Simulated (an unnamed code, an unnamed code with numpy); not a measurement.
# Carriers in TiO2, part 3 of 3

Wanted: the gap, valleys, effective masses and constant-relaxation-time transport of TiO2.

unnamed code; DFT PBEsol, scalar-relativistic, plane waves, PAW; PAW set soft_1.

So far, gap on the ground-state mesh (eV): step 2 (a first look on a coarse mesh) 2.26; step 3 (relaxing the structure) 2.25; step 4 (tight relaxation) 2.25; step 8 (curvature at the band edges) 2.25.

### Step 9. Boltzmann transport at constant relaxation time (continued)

Mean of the diagonal. The Seebeck coefficient by p-type doping:

```
p-type doping (cm^-3)  300 K (μV/K)  600 K (μV/K)  900 K (μV/K)
               1.0e17           899           972          1008
               1.0e18           701           774           810
               3.0e18           606           679           715
               1.0e19           503           575           611
               3.0e19           408           481           517
               1.0e20           306           377           413
               3.0e20           216           284           318
               1.0e21           124           182           215
```

The density of states has structure finer than the step of the table below, so its rows give means over 0.2 eV, whole bins alone (the curve runs from -1.5 to 3.74 eV). Peaks (eV: height): -1.24: 14.4, -1.14: 14.3, -0.82: 10.2, 2.72: 11.8, 2.94: 17.3, 3.38: 16.5, 3.62: 15.7.

Density of states against energy, zero at the valence-band maximum; means over each step:

energy (eV), density of states (states/eV/cell) and a bar:
```
     -1.4       10.8 ########################
     -1.2       13.4 ##############################
     -1.0        9.7 #####################
     -0.8        8.8 ###################
     -0.6        6.3 ##############
     -0.4        4.0 #########
     -0.2        2.6 ######
      0.0        0.9 ##
      0.2        0.0 
      0.4        0.0 
      0.6        0.0 
      0.8        0.0 
      1.0        0.0 
      1.2        0.0 
      1.4        0.0 
      1.6        0.0 
      1.8        0.0 
      2.0        0.0 
      2.2        0.1 
      2.4        4.3 ##########
      2.6        9.4 #####################
      2.8        9.7 #####################
      3.0       12.4 ###########################
      3.2        7.3 ################
      3.4       13.6 ##############################
      3.6       11.7 ##########################
```

Settings: bands on 8×6×6 points, 607 star functions (5 a point), sums on 40×40×33; no shift of the gap.

The thermal density-of-states mass of electrons, 3.2 mₑ, differs from 2.3 mₑ from the curvature and the valley count: higher valleys or non-parabolic bands add states within kT.

### Step 10. Results

```yaml
gap: 2.250 eV, indirect
valence_band_maximum: Γ
conduction_band_minimum: Y
electron_masses_m: 1.24, 1.52, 6.68
hole_masses_along_100_from_the_top_branch_down_m: 0.921, 0.615
hole_masses_along_001_from_the_top_branch_down_m: 29.7, 0.776
seebeck_coefficient_at_300_k_n_type_1e19_cm_minus3_x_y_z: -491, -453, -489 µV/K
seebeck_coefficient_at_300_k_p_type_1e19_cm_minus3_x_y_z: 496, 515, 497 µV/K
```

TiO2 has an indirect gap of 2.25 eV at this level, from Γ to Y, with conductivity masses of 1.9 mₑ (from the curvature) for electrons and 1.9 mₑ (thermal average) for holes. The thermal electron mass at 300 K is 2.6 mₑ, far from the curvature value, so the band is not a simple parabola over kT or further valleys take part. The conduction valley is strongly anisotropic: its heaviest mass is 5.4 times its lightest. A second conduction valley lies only 0.205 eV higher and fills at high doping or temperature. At 1e20 cm⁻³ and 300 K the power factor over τ is larger for holes, by a factor of 1.6; equal relaxation times are assumed, which favours heavy bands. Between 1e17 and 1e18 cm⁻³ the Seebeck coefficient of holes falls by 198 µV/K, the (k/e) ln 10 = 198 µV/K a decade of a non-degenerate gas. At 300 K and 1e18 cm⁻³ the electrons give a Lorenz number of 2.20e-8 V²/K², against 1.86e-8 for one parabolic band: non-parabolic or further bands raise it, and so does an edge that the interpolation resolves poorly, so the value is rough. Semilocal functionals usually give gaps that are too small, and light masses that are too light along with them. The PAW files were made for PBE, whichever functional acts on the valence electrons.

Measured cost of this study's runs, whether or not they are used above (unnamed code, PBEsol, TiO2, 12 atoms, cutoff 600 eV), all on 4 threads of Intel Xeon 6975P-C (Granite Rapids), shared host:

| run | k-mesh | dense mesh | runs | wall time |
| --- | --- | --- | --- | --- |
| SCF | 4×4×4 | – | 1 | 3.1 s |
| cell relaxation | 6×6×6 | – | 2 | 31 to 52 s each |
| SCF, dense-mesh levels and bands, from a saved state | 6×6×6 | 8×6×6 | 1 | 16 s |
| SCF and states at listed k-points, from a saved state | 6×6×6 | – | 3 | 8.4 to 19 s each |

Each time is that of one step. Some steps read the files of earlier runs, which need not all be listed here.

[Launcher and loader lines and one remark on files are left out of these logs.]

[Logs are printed without paths, hosts, clocks, repeated set-up lines and the standing remarks that a program may print on its own settings, such as how far it seeks lower states.]

[Hosts, paths, dates, database ids (printed as entryN), source tags and the programs' standing remarks are cut or masked in the printed files.]
